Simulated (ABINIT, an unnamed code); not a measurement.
Planning a run of ABINIT 10.8.3 on PbI2 (P-3m1). The input:

```
acell 3*1.0 Angstrom
rprim 
  4.554999999978 0.000000000005 0.000000000000
  -2.277499999993 3.944745714217 0.000000000000
  0.000000000000 0.000000000000 6.977000000000
ntypat 2
znucl 82 53
natom 3
typat 1 2 2
xred 
  0.000000000000 0.000000000000 0.000000000000
  0.333333333333 0.666666666667 0.265000000000
  0.666666666667 0.333333333333 0.735000000000
pp_dirpath "pseudos"
pseudos "Pb.upf, I.upf"
ecut 34
ngkpt 3 3 2
nshiftk 1
shiftk 0 0 0
kptopt 1
chksymbreak 0
istwfk *1
occopt 1
irdwfk 1
optdriver 3
nband 662
ecuteps 10
inclvkb 2
awtr 1
symchi 1
indata_prefix "in"
outdata_prefix "out"
tmpdata_prefix "tmp"
```

```sh
OMP_NUM_THREADS=1 mpirun -n 16 abinit run.abi > log
```

Estimate wall time and host memory on 16 MPI ranks of Arm Neoverse V2, shared host.

It took 8.3 min; on shared hardware allow 4.1 min to 17 min. Peak host memory was 9.9 GiB.

[Paths, hosts, dates, memory and timing lines, banners, echoed tables and standing remarks are left out of the program output.]

[Logs are printed without paths, hosts, clocks, repeated set-up lines and the standing remarks that a program may print on its own settings, such as how far it seeks lower states.]

[Runs of the session that timed out or met a known fault of the program may be left out.]

[Hosts, paths, dates, database ids (printed as entryN), source tags and the programs' standing remarks are cut or masked in the printed files.]

[G0W0 gaps are taken among the corrected bands and points alone; a level outside them can change the order at an edge.]

[Where the unnamed code stands beside ABINIT at settings called matched, ABINIT's density can come from a denser mesh and the files from another edition; pairs whose starting gaps differed by over 0.03 eV were left out, so agreement reads better than it is.]
